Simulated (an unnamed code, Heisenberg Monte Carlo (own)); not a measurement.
## From J_ij to an ordering temperature, by hand: CoO

The couplings of CoO come from one DFT run. What ordering temperature do they give in mean field, and can the program's values be reproduced by hand?

Method: PBEsol with U = 3.5 eV on Co d; plane-wave spin-polarised DFT, collinear, default PAW files, exchange couplings from one run's states, in the unnamed code.

In doubt: couplings from runs with rigid moments are approximate, which bears on exchange couplings and what follows from them.

**1. The structure**

It takes space group I4/mmm (No. 139, tetragonal). The conventional cell has a = 3.016 Å, b = 3.016 Å, c = 4.214 Å, α = 90.00°, β = 90.00°, γ = 90.00°. Nearest to Co lie 6 O at 2.11 to 2.13 Å. Nearest to O lie 6 Co at 2.11 to 2.13 Å. Farther neighbours and most contacts between anions are not listed.

**2. What the run gave**

File input.yaml:

```yaml
crystal:
  lattice:
    - [-1.508, 1.508, 2.1072475377]
    - [3.016, -3.016, 4.2144950754]
    - [1.508, 1.508, -2.1072475377]
  atoms:
    - { symbol: Co, position: [0.0, 0.0, 0.0], spin: 2.5 }
    - { symbol: Co, position: [0.0, 0.5, 0.0], spin: -2.5 }
    - { symbol: O, position: [0.5, 0.25, 0.0] }
    - { symbol: O, position: [0.5, 0.75, 0.0] }
magnetization:
  spin_polarized: true
kpoints:
  mp_grid: { grid: [14, 7, 14] }
  band_path:
    path:
      - [0.0, 0.0, 0.0]
      - [0.3445074879, -0.6890149759, 0.3445074879]
      - [0.6554925121, -0.3109850241, -0.3445074879]
      - [0.5, 0.0, -0.5]
      - [0.0, 0.0, 0.0]
      - [0.5, 0.5, -0.5]
      - [0.6859850241, 0.1280299517, -0.3140149759]
    npoints: 11
hamiltonian:
  xc: pbesol
  hubbard:
    sites: [{ species: Co, l: d, u_eff: 3.5, starting_ns: occupation_matrices }]
    projectors: ortho-atomic
scf:
  occupations: { method: fermi_dirac, width: 0.02 }
  lower_state_search: "off"
output:
  write_bands: true
  eigenstates:
    nscf_kmesh: { grid: [14, 7, 14] }
    top_band: c46
    exchange_couplings: { magnetic: [{ species: Co }] }
checkpoint:
  read: ground.run
```

Run with:

```console
> dft run input.yaml --threads 4 --pin off --max-ram 8192MiB --backend cpu --events-out ev --progress --plain --runs-dir out
```

Numbers of over 12 decimals in the logs are rounded to 6 here.

The log of the run:

```text
[...]
k-point 1 ↑: bands = [... 19 lower, 11.4061, 11.5986, 11.7132, 12.0794, 15.3047, 15.6234, 16.4525, 16.6179, ... 4 higher]
  k-point 2 ↑: bands = [... 19 lower, 11.3871, 11.5875, 11.9433, 12.1344, 15.3199, 15.8647, 16.6119, 17.1664, ... 4 higher]
  k-point 371 ↓: bands = [... 19 lower, 11.6932, 11.8496, 12.1504, 12.5441, 15.5919, 16.3709, 16.4262, 20.8346, ... 4 higher]
Occupation matrices written to <dir>
[key lines of the parts left out:]
SCF converged after 16 iterations
Magnetization: 0.0000 μB (23.0000 up, 23.0000 down)
Free energy (F): -11302.926908 eV
Fermi energy:    14.000069 eV
```

It took 39 min on 4 threads of Arm Neoverse V1, shared host; peak memory 2.1 GiB.

This run about the antiferromagnetic state, at constrained moments, gave the couplings below. The convention is E = −Σ J_ij e_i·e_j over ordered pairs of unit vectors, so every pair counts twice and J > 0 favours parallel moments. The Co atoms that carry the moments see the same couplings, so one of them stands for all; s is +1 for neighbours whose moment is parallel in this state and −1 for opposed ones.

| distance (Å) | neighbours z | s | J (meV) |
| --- | --- | --- | --- |
| 3.00 | 4 | +1 | 2.09 |
| 3.00 | 4 | -1 | 0.38 |
| 3.02 | 2 | +1 | 1.86 |
| 3.02 | 2 | -1 | 0.406 |
| 4.21 | 2 | -1 | -7.8 |
| 4.27 | 4 | -1 | -7.73 |

Shells beyond 4.27 Å are left out: from this cut on the running sum stays, over the next shells, within 2.5 % of the sum out to 9.5 Å, so closeness to the program's value is partly built in; the exercise shows the formula.

**3. The molecular field**

In mean field each spin sees h = 2 J₀ m along its own direction, with J₀ = Σ z s J (the 2 comes from counting each pair twice). For classical unit spins m = coth x − 1/x with x = h/k_BT, which is x/3 for small x, so order sets in at k_BT = 2 J₀/3.

| distance (Å) | z × s × J | term (meV) | running J₀ (meV) | 2 J₀/3k_B (K) |
| --- | --- | --- | --- | --- |
| 3.00 | 4 × (+1) × (2.09) | 8.36 | 8.36 | 64.7 |
| 3.00 | 4 × (-1) × (0.38) | -1.52 | 6.84 | 52.9 |
| 3.02 | 2 × (+1) × (1.86) | 3.72 | 10.6 | 81.7 |
| 3.02 | 2 × (-1) × (0.406) | -0.812 | 9.75 | 75.4 |
| 4.21 | 2 × (-1) × (-7.8) | 15.6 | 25.3 | 196 |
| 4.27 | 4 × (-1) × (-7.73) | 30.9 | 56.3 | 435 |

With k_B = 0.08617 meV/K: T = 2 × 56.27 / (3 × 0.08617) = 435 K. The program, summing all shells, gives 428 K.

**4. Energies of other orders**

The energy of a collinear order is −Σ z s J a spin, with the signs s of that order. Summed by program over every pair out to 9.5 Å, against the free energies of self-consistent runs at a smearing of 0.02 eV (meV a magnetic atom, above «antiferro q=(0,1/2,0) +−»; q in fractions of the reciprocal vectors of the smallest cell):

| typed order | from the couplings | self-consistent | largest moment (μB) |
| --- | --- | --- | --- |
| ferro + | 88.7 | 105 | 2.59 |
| antiferro q=(0,0,1/2) +− | 107 | 124 | 2.58 |
| antiferro q=(1/2,1/2,1/2) +− | 107 | 125 | 2.58 |

**5. Summary of results**

```yaml
j0_from_the_table: 56.3 meV
mean_field_temperature_by_hand: 435 K
mean_field_temperature_of_the_program: 428 K
```

**Reading.** The table gives J₀ = 56.3 meV and a mean-field temperature of 435 K, 1.8 % from the program's value. Summed by distance, the neighbours at 4.27 Å support the order most, with 30.9 meV. The couplings miss the energies of the other orders by up to 15 %; leaving out the last 1 Å of pairs moves the sums by up to 0.187 meV. Fluctuations lower the estimate: 341 K by Tyablikov, 328 K by Monte Carlo (own code), smoothed heat-capacity peak and 363 K by its susceptibility peak, against 428 K in mean field.

To bear in mind: Couplings at another state differ pair by pair by 36 % of their summed size (both at rigid moments); this tests the other formula, not the couplings tabled. In sibling runs with other settings (the kind of rotation, the Hubbard U, the functional and Hund's J; 7 of 7 at rigid moments) the mean-field temperature, where this order stays the lowest by its couplings, runs from 359 to 663 K. This exercise is set only for crystals whose listed pairs give the program's mean-field value within 4 %, so that agreement is no test of the method. Temperatures are for classical spins of fixed length. The cell is a database entry; whether it is the phase that this substance takes at low temperature was not checked, so the results belong to this structure alone. The program's own search for lower states was off in the run that this rests on.

[Logs and program files are shortened in this print: banners, set-up blocks, solver, clock and traceback lines can be left out without a mark of their own.]

[Logs are printed without paths, hosts, clocks, repeated set-up lines and the standing remarks that a program may print on its own settings, such as how far it seeks lower states.]

[Hosts, paths, dates, database ids (printed as entryN), source tags and the programs' standing remarks are cut or masked in the printed files.]

[Where a cell is said to come from a database of computed structures, the database is the Materials Project.]
